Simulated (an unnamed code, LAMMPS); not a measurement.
# Which site? a vacancy of C in regrown after partial melting: C with 5 % Si on C sites, (111) (192 atoms)

At which site of regrown after partial melting: C with 5 % Si on C sites, (111) (192 atoms) does a vacancy of C cost least, and what about the site decides it?

Calculated with the unnamed code; Kohn-Sham DFT, PBE, PAW (set soft_1), plane waves.

**1. Starting point**

The cell holds 192 atoms: 182 C and 10 Si. Its edges and angles: a = 10.086 Å, b = 8.735 Å, c = 12.869 Å, α = 90.0°, β = 90.0°, γ = 90.0°. It derives from C (diamond C) and Si. A 2 x 1 x 2 block of diamond C (a = 3.566 Å), 5 % of C replaced at random by Si with its (111) planes normal to z; the lower 50 % held fixed, the rest melted at 8000 K for 10 ps and cooled to 500 K at 50 K/ps with the Tersoff potential (Tersoff, Phys. Rev. B 39, 5566 (1989)); then all atoms free for 10 ps at 500 K, the cell's length along z at zero stress. Regions: crystal, 96 atoms (94 C and 2 Si); remelted part, 96 atoms (88 C and 8 Si).

Limits known from the start: The starting topology of bonds comes from the classical model, and needn't be the one that DFT or experiment would give.

**2. Single point at the start**

A single point comes first, to see the forces before anything moves.

The input, input.yaml:

```yaml
crystal:
  lattice:
    - [10.08617, 0.0, 0.0]
    - [0.0, 8.73488, 0.0]
    - [0.0, 0.0, 12.86903]
  atoms:
    - { symbol: C, position: [0.92795, 0.35942, 0.32724] }
    - { symbol: C, position: [0.92703, 0.35528, 0.44776] }
    - { symbol: C, position: [0.30416, 0.27311, 0.49455] }
    - { symbol: C, position: [0.30083, 0.27231, 0.61053] }
    - { symbol: C, position: [0.05193, 0.27041, 0.49224] }
    - { symbol: C, position: [0.05903, 0.27432, 0.61347] }
    - { symbol: C, position: [0.93, 0.53242, 0.49036] }
    - { symbol: C, position: [0.93398, 0.53589, 0.61292] }
    - { symbol: C, position: [0.17244, 0.85614, 0.32546] }
    - { symbol: C, position: [0.18263, 0.86112, 0.4481] }
    - { symbol: C, position: [0.0569, 0.77974, 0.48975] }
    - { symbol: C, position: [0.05593, 0.78271, 0.61134] }
    - { symbol: C, position: [0.30567, 0.77548, 0.48857] }
    - { symbol: C, position: [0.30535, 0.7794, 0.612] }
    - { symbol: C, position: [0.17971, 0.0237, 0.49244] }
    - { symbol: C, position: [0.18244, 0.02123, 0.61317] }
    - { symbol: C, position: [0.17803, 0.51848, 0.48897] }
    - { symbol: C, position: [0.17615, 0.52313, 0.61002] }
    - { symbol: C, position: [0.0571, 0.43904, 0.65254] }
    - { symbol: C, position: [0.06151, 0.42511, 0.77348] }
    - { symbol: C, position: [0.30456, 0.43985, 0.65152] }
    - { symbol: C, position: [0.30354, 0.43705, 0.7716] }
    - { symbol: C, position: [0.17866, 0.69127, 0.64875] }
    - { symbol: C, position: [0.19, 0.69823, 0.7679] }
    - { symbol: C, position: [0.92954, 0.02343, 0.48941] }
    - { symbol: C, position: [0.9263, 0.0224, 0.61593] }
    - { symbol: C, position: [0.3086, 0.93494, 0.65205] }
    - { symbol: C, position: [0.30737, 0.93816, 0.77627] }
    - { symbol: C, position: [0.05602, 0.94428, 0.65523] }
    - { symbol: C, position: [0.0578, 0.94446, 0.7745] }
    - { symbol: C, position: [0.93746, 0.18542, 0.65394] }
    - { symbol: C, position: [0.93172, 0.18629, 0.77768] }
    [... 154 atom lines left out ...]
    - { symbol: C, position: [0.55092, 0.104, 0.81095] }
    - { symbol: C, position: [0.55464, 0.10901, 0.93191] }
    - { symbol: C, position: [0.8021, 0.10538, 0.81374] }
    - { symbol: C, position: [0.80952, 0.10905, 0.93918] }
    - { symbol: Si, position: [0.68043, 0.36438, 0.81782] }
    - { symbol: C, position: [0.02474, 0.62101, 0.97484] }
kpoints:
  mp_grid: { grid: [1, 2, 1] }
hamiltonian:
  xc: pbe
  pseudopotentials: { kind: paw, paw: { folder: soft_1 } }
scf:
  occupations: { method: gaussian, width: 0.05 }
output:
  forces: true
```

Command:

```bash
$ dft run input.yaml --threads 4 --pin off --max-ram 15872MiB --backend cpu --events-out ev --progress --plain --runs-dir out
```

Numbers of over 12 decimals in the logs are rounded to 6 here.

The log of the run:

```text
Engine: dft, aarch64-unknown-linux-gnu
Pseudopotentials: kind: paw
Pseudopotential: C, paw, valence charge 4, recommended cutoff 420 eV (normal), soft_1/C.paw
Pseudopotential: Si, paw, valence charge 4, recommended cutoff 420 eV (normal), soft_1/Si.paw
[... 5 lines on functional and potentials left out ...]
Crystal: 192 atoms, lattice volume = 1133.781 Å³
Basis set: ecut = 420 eV, 22175 PW (Γ), exchange–correlation on 144×120×180 points (8 copies of the dense FFT grid, shifted against one another)
Bands: 576, of which v1, the nominal top of the filled ones, is band 384 counted from 1 (383 counted from 0)
Symmetry: 1 space group operations
Space group: P1 (ITA 1), of the structure as read, at distance tolerance 1.0e-4 Å
k-points: 2
[... 5 lines on functional and potentials left out ...]
Initial density: superposition of atomic densities (chi_scale 0.1, normalization cell, long waves kept (reshape's long-wave potential 0.79 eV rms))
Initial wavefunctions: pseudopotential atomic-orbital guess
Functional: x = pbe(κ = 0.804, μ = 0.219515), c = pbe(β = 0.066725)
SCF iter   1: F=—  HF=-52017.207756 eV  |F-HF|=—  |Δ(HF+E_count)|=         —  Δρ=1.48e-1  dr2=2.46e2  ethr=3.10e-3  ⟨swp⟩=6.0  Hψ=5295  notcnv=0  defer=280
preconditioner: auto → Resta (q_TF=auto, 2.557 Å⁻¹)  ε∞=4.5  [insulator: Δε(μ)=0.124 eV  Ē_g=16.419 eV  σ=0.050 eV  W_gap=0.92  n_scr=336 (ndim 8)  ℏωp=30.6 eV  f_vac=0.000  D(μ)=7.49/eV (n_scr^D=28)  ε∞_Penn≈4.5]
SCF iter   2: F=—  HF=-51964.039644 eV  |F-HF|=—  |Δ(HF+E_count)|=    5.32e1  Δρ=8.09e-2  dr2=7.15e1  ethr=3.10e-3  ⟨swp⟩=2.5  Hψ=2110  notcnv=0  defer=371
preconditioner: auto → Kerker (q_TF=auto, 2.557 Å⁻¹)  [metal: Δε(μ)=0.031 eV  Ē_g=16.358 eV  σ=0.050 eV  W_gap=0.34  n_scr=336 (ndim 8)  ℏωp=30.6 eV  f_vac=0.000  D(μ)=20.48/eV (n_scr^D=114)]
SCF iter   3: F=—  HF=-51943.596105 eV  |F-HF|=—  |Δ(HF+E_count)|=    2.04e1  Δρ=2.71e-2  dr2=1.12e1  ethr=3.10e-3  ⟨swp⟩=4.5  Hψ=1575  notcnv=0  defer=371
SCF iter   4: F=—  HF=-51942.716661 eV  |F-HF|=—  |Δ(HF+E_count)|=   8.79e-1  Δρ=1.54e-2  dr2=5.96e0  ethr=1.45e-3  ⟨swp⟩=2.0  Hψ=1341  notcnv=0  defer=372
SCF iter   5: F=—  HF=-51942.889537 eV  |F-HF|=—  |Δ(HF+E_count)|=   1.73e-1  Δρ=1.33e-2  dr2=2.74e0  ethr=7.76e-4  ⟨swp⟩=3.0  Hψ=795  notcnv=0  defer=372
SCF iter   6: F=—  HF=-51942.587736 eV  |F-HF|=—  |Δ(HF+E_count)|=   3.02e-1  Δρ=5.44e-3  dr2=7.70e-1  ethr=3.57e-4  ⟨swp⟩=3.0  Hψ=1336  notcnv=0  defer=372
SCF iter   7: F=—  HF=-51942.597457 eV  |F-HF|=—  |Δ(HF+E_count)|=   9.72e-3  Δρ=1.05e-2  dr2=2.07e0  ethr=1.00e-4  ⟨swp⟩=2.0  Hψ=785  notcnv=0  defer=372  recentre
SCF iter   8: F=—  HF=-51942.520046 eV  |F-HF|=—  |Δ(HF+E_count)|=   7.74e-2  Δρ=2.07e-3  dr2=2.11e-1  ethr=1.00e-4  ⟨swp⟩=2.0  Hψ=785  notcnv=0  defer=372
SCF iter   9: F=—  HF=-51942.495918 eV  |F-HF|=—  |Δ(HF+E_count)|=   2.41e-2  Δρ=9.06e-4  dr2=5.20e-2  ethr=2.75e-5  ⟨swp⟩=1.5  Hψ=1083  notcnv=0  defer=372
SCF iter  10: F=—  HF=-51942.498522 eV  |F-HF|=—  |Δ(HF+E_count)|=   2.60e-3  Δρ=4.11e-3  dr2=2.53e-1  ethr=6.77e-6  ⟨swp⟩=2.0  Hψ=1027  notcnv=0  defer=110  recentre
automatic band count: iteration 10 solves 445 bands in place of 576: the levels show a gap, and the empty bands left out lie too high to hold charge; the band table lists the bands solved (type scf.n_extra_bands for more)
SCF iter  11: F=—  HF=-51942.489540 eV  |F-HF|=—  |Δ(HF+E_count)|=   8.98e-3  Δρ=1.73e-3  dr2=3.97e-2  ethr=6.77e-6  ⟨swp⟩=2.0  Hψ=786  notcnv=0  defer=110
SCF iter  12: F=—  HF=-51942.487844 eV  |F-HF|=—  |Δ(HF+E_count)|=   1.70e-3  Δρ=3.19e-4  dr2=3.07e-3  ethr=5.17e-6  ⟨swp⟩=3.5  Hψ=909  notcnv=0  defer=109
SCF iter  13: F=—  HF=-51942.487671 eV  |F-HF|=—  |Δ(HF+E_count)|=   1.73e-4  Δρ=4.76e-4  dr2=3.34e-3  ethr=4.00e-7  ⟨swp⟩=2.0  Hψ=1003  notcnv=0  defer=109
SCF iter  14: F=—  HF=-51942.487493 eV  |F-HF|=—  |Δ(HF+E_count)|=   1.78e-4  Δρ=2.26e-5  dr2=4.94e-5  ethr=4.00e-7  ⟨swp⟩=1.5  Hψ=782  notcnv=0  defer=109
SCF iter  15: F=—  HF=-51942.487559 eV  |F-HF|=—  |Δ(HF+E_count)|=   6.53e-5  Δρ=1.15e-5  dr2=1.08e-5  ethr=6.43e-9  ⟨swp⟩=2.0  Hψ=1227  notcnv=0  defer=109
SCF iter  16: F=—  HF=-51942.487558 eV  |F-HF|=—  |Δ(HF+E_count)|=   1.27e-6  Δρ=8.72e-6  dr2=4.25e-6  ethr=1.41e-9  ⟨swp⟩=2.0  Hψ=1128  notcnv=0  defer=109
SCF iter  17: F=—  HF=-51942.487557 eV  |F-HF|=—  |Δ(HF+E_count)|=   4.02e-7  Δρ=3.40e-6  dr2=1.19e-6  ethr=5.54e-10  ⟨swp⟩=3.0  Hψ=1173  notcnv=0  defer=109
SCF iter  18: F=—  HF=-51942.487557 eV  |F-HF|=—  |Δ(HF+E_count)|=   1.33e-7  Δρ=1.81e-6  dr2=3.25e-7  ethr=1.55e-10  ⟨swp⟩=2.5  Hψ=1151  notcnv=0  defer=109
SCF iter  19: F=-51942.487557 eV  HF=-51942.487557 eV  |F-HF|=7.08e-8  |Δ(HF+E_count)|=   3.51e-8  Δρ=9.88e-7  dr2=7.48e-8  ethr=1.30e-11  ⟨swp⟩=4.0  Hψ=2274  notcnv=0
SCF 1 converged in 19 iterations: F = -51942.487557 eV  dr2 = 7.48e-8
  greatest PAW one-centre occupation: 0.719 electrons in one spin orbital (limit 2), on the C atom at site 112 (counted from 0), in its partial waves of l = 0
SCF converged after 19 iterations
Free energy (F): -51942.487557 eV
Harris-Foulkes:  -51942.487557 eV  (|F-HF|=7.08e-8)
Internal energy: -51942.461143 eV  (E = F + TS)
E sigma→0 (E₀):  -51942.474350 eV
Entropy (-TS):   -0.026414 eV (-0.138 meV/atom)
Fermi energy:    14.273235 eV
--- Per-component energies (eV) ---
  E_band       = 3580.840374
  E_kinetic    = 16985.643440
  E_local      = -11346.530211  (includes V_loc(G=0)·N_el)
  E_nonlocal   = 4458.070770
  E_hartree    = 3100.831289
  E_xc         = -9313.999440
  E_vxc        = -11287.175098  (∫ρ·V_xc dr)
  E_paw        = -23325.399250  (= ΣΔE_a)
  E_vpaw       = -1430.834075  (= ΣTr[D̂ρ^β])
  E_aug_tail   = 0.004073  (compensation charges beyond the density's cutoff)
  E_ewald      = -32501.081815
  E_smearing   = -0.026414  (= −TS)
  E_closure    = -0.000000  (closes the sum)
  Σ components = -51942.487557   (vs F -51942.487557, Δ=0.00e0)
--- Forces (eV/Å), atoms counted from 1 ---
  atom   1  C     -0.15623501     0.16746556     0.78781934
  atom   2  C      0.97112361     1.41044589    -0.31553093
  atom   3  C      0.08468592     1.74508594    -1.61142916
  atom   4  C      2.66716471     1.22453075     1.59038059
  atom   5  C      0.85117045     1.09907672    -1.08555252
  atom   6  C     -0.44155513    -1.14775795    -0.91539551
  atom   7  C     -1.08114510    -1.09492171     0.06720850
  atom   8  C     -0.45139084    -0.25792876     0.23075456
  atom   9  C      1.74763711    -0.39565806     0.91246015
  atom  10  C     -1.23175621    -0.96484203     0.07508123
  atom  11  C     -0.75401579    -0.38973481     0.48189332
  atom  12  C     -0.21159647    -1.36547179     1.04083107
  atom  13  C     -0.52793770    -0.34720926    -0.73455895
  atom  14  C     -0.39429073    -2.78859827    -2.36793319
[...]
atom 191  Si     0.91986849    -1.75079447    -1.11187267
  atom 192  C      0.84772361    -2.22706195     0.62472667
  max |Σ_I F_I| component: 2.07e-4 eV/Å
```

Run time: 68 s. Hardware: 4 threads of Arm Neoverse V1, shared host; peak memory 6 GiB.

The r.m.s. force at the start is 1.3 eV/Å.

**3. Relaxation**

The atoms are relaxed in the fixed cell, aiming at the force tolerance of the input.

The input, input.yaml:

```yaml
crystal:
  lattice:
    - [10.08617, 0.0, 0.0]
    - [0.0, 8.73488, 0.0]
    - [0.0, 0.0, 12.86903]
  atoms:
    [... the 192 atom lines of step 2 ...]
kpoints:
  mp_grid: { grid: [1, 2, 1] }
hamiltonian:
  xc: pbe
  pseudopotentials: { kind: paw, paw: { folder: soft_1 } }
scf:
  occupations: { method: gaussian, width: 0.05 }
output:
  forces: true
relax:
  f_tol: 0.05
  max_steps: 120
```

The log of the run:

```text
[...]
Crystal: 192 atoms, lattice volume = 1133.781 Å³
Basis set: ecut = 420 eV, 22175 PW (Γ), exchange–correlation on 144×120×180 points (8 copies of the dense FFT grid, shifted against one another)
Bands: 576, of which v1, the nominal top of the filled ones, is band 384 counted from 1 (383 counted from 0)
Symmetry: 1 space group operations
[...]
k-points: 2
[...]
SCF iter   1: F=—  HF=-52017.207756 eV  |F-HF|=—  |Δ(HF+E_count)|=         —  Δρ=1.48e-1  dr2=2.46e2  ethr=3.10e-3  ⟨swp⟩=6.0  Hψ=5295  notcnv=0  defer=280
[...]
SCF iter  14: F=—  HF=-51942.487568 eV  |F-HF|=—  |Δ(HF+E_count)|=   9.62e-5  Δρ=5.31e-5  dr2=9.67e-5  ethr=2.35e-7  ⟨swp⟩=1.0  Hψ=967  notcnv=0  defer=371
SCF iter  15: F=-51942.487550 eV  HF=-51942.487559 eV  |F-HF|=8.75e-6  |Δ(HF+E_count)|=   9.22e-6  Δρ=1.25e-5  dr2=9.49e-6  ethr=8.14e-9  ⟨swp⟩=3.0  Hψ=2285  notcnv=0
SCF 1 converged in 15 iterations: F = -51942.487550 eV  dr2 = 9.49e-6
[...]
relax step   1: F+E_penalty+E_count = -51942.48754997 eV  Δ(F+E_penalty+E_count) = +0.000e0 eV  max|allowed force component| = 5.427e0 eV/Å  Δτ_max = 0.0000 Å  (15 SCF iters, dr2 threshold 6.25e-5 eV, accepted)
[...]
relax step   2: F+E_penalty+E_count = -51951.59381599 eV  Δ(F+E_penalty+E_count) = -9.106e0 eV  max|allowed force component| = 3.381e0 eV/Å  Δτ_max = 0.1146 Å  (6 SCF iters, dr2 threshold 1.00e-4 eV, accepted)
[...]
relax step   3: F+E_penalty+E_count = -51954.70963684 eV  Δ(F+E_penalty+E_count) = -3.116e0 eV  max|allowed force component| = 1.511e0 eV/Å  Δτ_max = 0.2000 Å  (6 SCF iters, dr2 threshold 1.00e-4 eV, accepted)
relax step   4: F+E_penalty+E_count = -51955.28584469 eV  Δ(F+E_penalty+E_count) = -5.762e-1 eV  max|allowed force component| = 9.371e-1 eV/Å  Δτ_max = 0.1249 Å  (7 SCF iters, dr2 threshold 1.00e-4 eV, accepted)
relax step   5: F+E_penalty+E_count = -51955.07799009 eV  Δ(F+E_penalty+E_count) = +2.079e-1 eV  max|allowed force component| = 3.462e0 eV/Å  Δτ_max = 0.1649 Å  (6 SCF iters, dr2 threshold 1.00e-4 eV, rejected (line search))
relax step   6: F+E_penalty+E_count = -51955.45019773 eV  Δ(F+E_penalty+E_count) = -1.644e-1 eV  max|allowed force component| = 5.292e-1 eV/Å  Δτ_max = 0.0825 Å  (7 SCF iters, accepted)
relax step   7: F+E_penalty+E_count = -51955.56605903 eV  Δ(F+E_penalty+E_count) = -1.159e-1 eV  max|allowed force component| = 9.837e-1 eV/Å  Δτ_max = 0.0961 Å  (6 SCF iters, dr2 threshold 8.93e-5 eV, accepted)
relax step   8: F+E_penalty+E_count = -51955.65061607 eV  Δ(F+E_penalty+E_count) = -8.456e-2 eV  max|allowed force component| = 7.762e-1 eV/Å  Δτ_max = 0.1500 Å  (6 SCF iters, dr2 threshold 1.00e-4 eV, accepted)
relax step   9: F+E_penalty+E_count = -51955.67333218 eV  Δ(F+E_penalty+E_count) = -2.272e-2 eV  max|allowed force component| = 5.038e-1 eV/Å  Δτ_max = 0.0521 Å  (6 SCF iters, dr2 threshold 1.00e-4 eV, accepted)
relax step  10: F+E_penalty+E_count = -51955.68431427 eV  Δ(F+E_penalty+E_count) = -1.098e-2 eV  max|allowed force component| = 7.536e-1 eV/Å  Δτ_max = 0.0377 Å  (6 SCF iters, dr2 threshold 1.00e-4 eV, accepted)
relax step  11: F+E_penalty+E_count = -51955.69532419 eV  Δ(F+E_penalty+E_count) = -1.101e-2 eV  max|allowed force component| = 1.258e-1 eV/Å  Δτ_max = 0.0130 Å  (6 SCF iters, dr2 threshold 1.00e-4 eV, accepted)
[...]
relax step  12: F+E_penalty+E_count = -51955.69902411 eV  Δ(F+E_penalty+E_count) = -3.700e-3 eV  max|allowed force component| = 3.878e-2 eV/Å  Δτ_max = 0.0048 Å  (6 SCF iters, accepted)
SCF converged after 6 iterations
Free energy (F): -51955.699024 eV
[...]
Internal energy: -51955.684796 eV  (E = F + TS)
E sigma→0 (E₀):  -51955.691910 eV
Entropy (-TS):   -0.014228 eV (-0.074 meV/atom)
Fermi energy:    14.509291 eV
[...]
Σ components = -51955.699024   (vs F -51955.699024, Δ=0.00e0)
--- Forces (eV/Å), atoms counted from 1 ---
  atom   1  C     -0.00233411     0.00377114    -0.00130572
  atom   2  C      0.00339417    -0.00231765     0.00081667
  atom   3  C      0.00060929    -0.00278651     0.00028322
  atom   4  C     -0.00357590    -0.00204256    -0.00072618
[...]
atom 192  C      0.00007270     0.01667453     0.01324422
  max |Σ_I F_I| component: 1.57e-5 eV/Å
--- Relaxed structure (12 steps of the walk, 11 accepted, 0 SCFs on fresh bases) ---
  F+E_penalty+E_count = -51955.69902411 eV   max|allowed force component| = 3.878e-2 eV/Å
  atoms:
    - { symbol: C, position: [0.930478, 0.360736, 0.329693] }
    - { symbol: C, position: [0.931644, 0.359498, 0.447890] }
    - { symbol: C, position: [0.305496, 0.277486, 0.492766] }
    - { symbol: C, position: [0.305476, 0.276310, 0.612582] }
[...]
- { symbol: C, position: [0.00643145, 0.607019, 1.003938] }
```

Wall time 7.9 min (4 threads); peak memory 6.1 GiB.

The relaxation converged after 12 steps, 13.2 eV below its start, with a largest force component of 0.039 eV/Å.

**4. Single point at the relaxed geometry**

The electronic structure is read at the final geometry, in a run of its own.

The input, input.yaml:

```yaml
crystal:
  lattice:
    - [10.08617, 0.0, 0.0]
    - [0.0, 8.73488, 0.0]
    - [0.0, 0.0, 12.86903]
  atoms:
    - { symbol: C, position: [0.93048, 0.36074, 0.32969] }
    - { symbol: C, position: [0.93164, 0.3595, 0.44789] }
    - { symbol: C, position: [0.3055, 0.27749, 0.49277] }
    - { symbol: C, position: [0.30548, 0.27631, 0.61258] }
    - { symbol: C, position: [0.05554, 0.27499, 0.49011] }
    - { symbol: C, position: [0.05982, 0.27251, 0.61131] }
    [... 180 atom lines left out ...]
    - { symbol: C, position: [0.55164, 0.10342, 0.81435] }
    - { symbol: C, position: [0.5531, 0.10781, 0.93276] }
    - { symbol: C, position: [0.80582, 0.10316, 0.81593] }
    - { symbol: C, position: [0.80339, 0.10903, 0.93931] }
    - { symbol: Si, position: [0.68059, 0.35972, 0.81811] }
    - { symbol: C, position: [0.00643, 0.60702, 0.00394] }
kpoints:
  mp_grid: { grid: [1, 2, 1] }
hamiltonian:
  xc: pbe
  pseudopotentials: { kind: paw, paw: { folder: soft_1 } }
scf:
  occupations: { method: gaussian, width: 0.05 }
output:
  forces: true
  stress: true
  populations: true
  dos:
    method: { smearing: { sigma: 0.1 } }
    de: 0.1
    projected: { site_lists: { C: [C], Si: [Si] } }
  eigenvalues: true
  write_density: true
  write_potential: true
  volumetric_format: npy
```

The log of the run:

```text
[...]
Crystal: 192 atoms, lattice volume = 1133.781 Å³
Basis set: ecut = 420 eV, 22175 PW (Γ), exchange–correlation on 144×120×180 points (8 copies of the dense FFT grid, shifted against one another)
Bands: 576, of which v1, the nominal top of the filled ones, is band 384 counted from 1 (383 counted from 0)
Symmetry: 1 space group operations
[...]
k-points: 2
[...]
SCF iter   1: F=—  HF=-52028.132771 eV  |F-HF|=—  |Δ(HF+E_count)|=         —  Δρ=1.47e-1  dr2=2.14e2  ethr=3.10e-3  ⟨swp⟩=6.0  Hψ=5302  notcnv=0  defer=276
[...]
SCF iter  11: F=-51955.699008 eV  HF=-51955.699008 eV  |F-HF|=1.96e-8  |Δ(HF+E_count)|=   9.79e-9  Δρ=1.15e-6  dr2=2.90e-8  ethr=1.30e-11  ⟨swp⟩=19.5  Hψ=11894  notcnv=0
SCF 1 converged in 11 iterations: F = -51955.699008 eV  dr2 = 2.90e-8
[...]
SCF converged after 11 iterations
Free energy (F): -51955.699008 eV
[...]
Internal energy: -51955.684786 eV  (E = F + TS)
E sigma→0 (E₀):  -51955.691897 eV
Entropy (-TS):   -0.014222 eV (-0.074 meV/atom)
Fermi energy:    14.509385 eV
[...]
--- Forces (eV/Å), atoms counted from 1 ---
  atom   1  C     -0.00343342     0.00241472     0.00075765
  atom   2  C      0.00670407    -0.00203557     0.00092663
  atom   3  C     -0.00015385    -0.00531875    -0.00261091
  atom   4  C     -0.00500342    -0.00266406     0.00150533
  atom   5  C      0.00130786     0.00174879     0.00171454
  atom   6  C     -0.00231253    -0.00414828    -0.00430435
  atom   7  C     -0.00000800     0.00061989     0.00121587
  atom   8  C      0.00427817    -0.00065172     0.00270733
  atom   9  C      0.00311738    -0.00077982     0.00210953
  atom  10  C     -0.00181692     0.00015270     0.00215031
  atom  11  C      0.00128133     0.00031464    -0.00171752
  atom  12  C      0.00055901    -0.00460449    -0.00067832
  atom  13  C      0.00145745     0.00046295    -0.00187920
  atom  14  C      0.00332546     0.00161125    -0.00318424
[...]
atom 191  Si     0.01940872     0.00336439     0.01298230
  atom 192  C      0.00268910     0.01558922     0.01366197
  max |Σ_I F_I| component: 2.09e-5 eV/Å
--- Stress (GPa, compression-positive) ---
       32.699224      -1.970207      -1.266323
       -1.970207      31.621188       2.282782
       -1.266324       2.282782      -2.664000
  P = ⅓ Tr σ = 20.5521 GPa (205.521 kbar)
--- Band table (eV) ---
[...]
--- Löwdin populations: 192 sites ---
  site symbol       q [e]
     0      C      3.9754
     1      C      3.9846
     2      C      3.9828
[...]
191      C      3.9252
  spilling = 0.004266 (of n_electrons = 768.000000)
```

Elapsed: 2.1 min, on 4 threads; peak memory 6 GiB; 8.1 min of CPU time.

Numbers from this run:

* free energy: -51955.6990 eV
* free energy per atom: -270.6026 eV/atom
* SCF cycles: 11
* pressure: 20.55 GPa
* r.m.s. force component: 0.00698 eV/Å
* longest force: 0.04679 eV/Å
* Fermi energy: 14.51 eV
* levels partly filled by over 2 per cent: 2
* spilling of the projection: 0.004266

[end of part 1 of 2]

[Logs are printed without paths, hosts, clocks, repeated set-up lines and the standing remarks that a program may print on its own settings, such as how far it seeks lower states.]

[Hosts, paths, dates, database ids (printed as entryN), source tags and the programs' standing remarks are cut or masked in the printed files.]
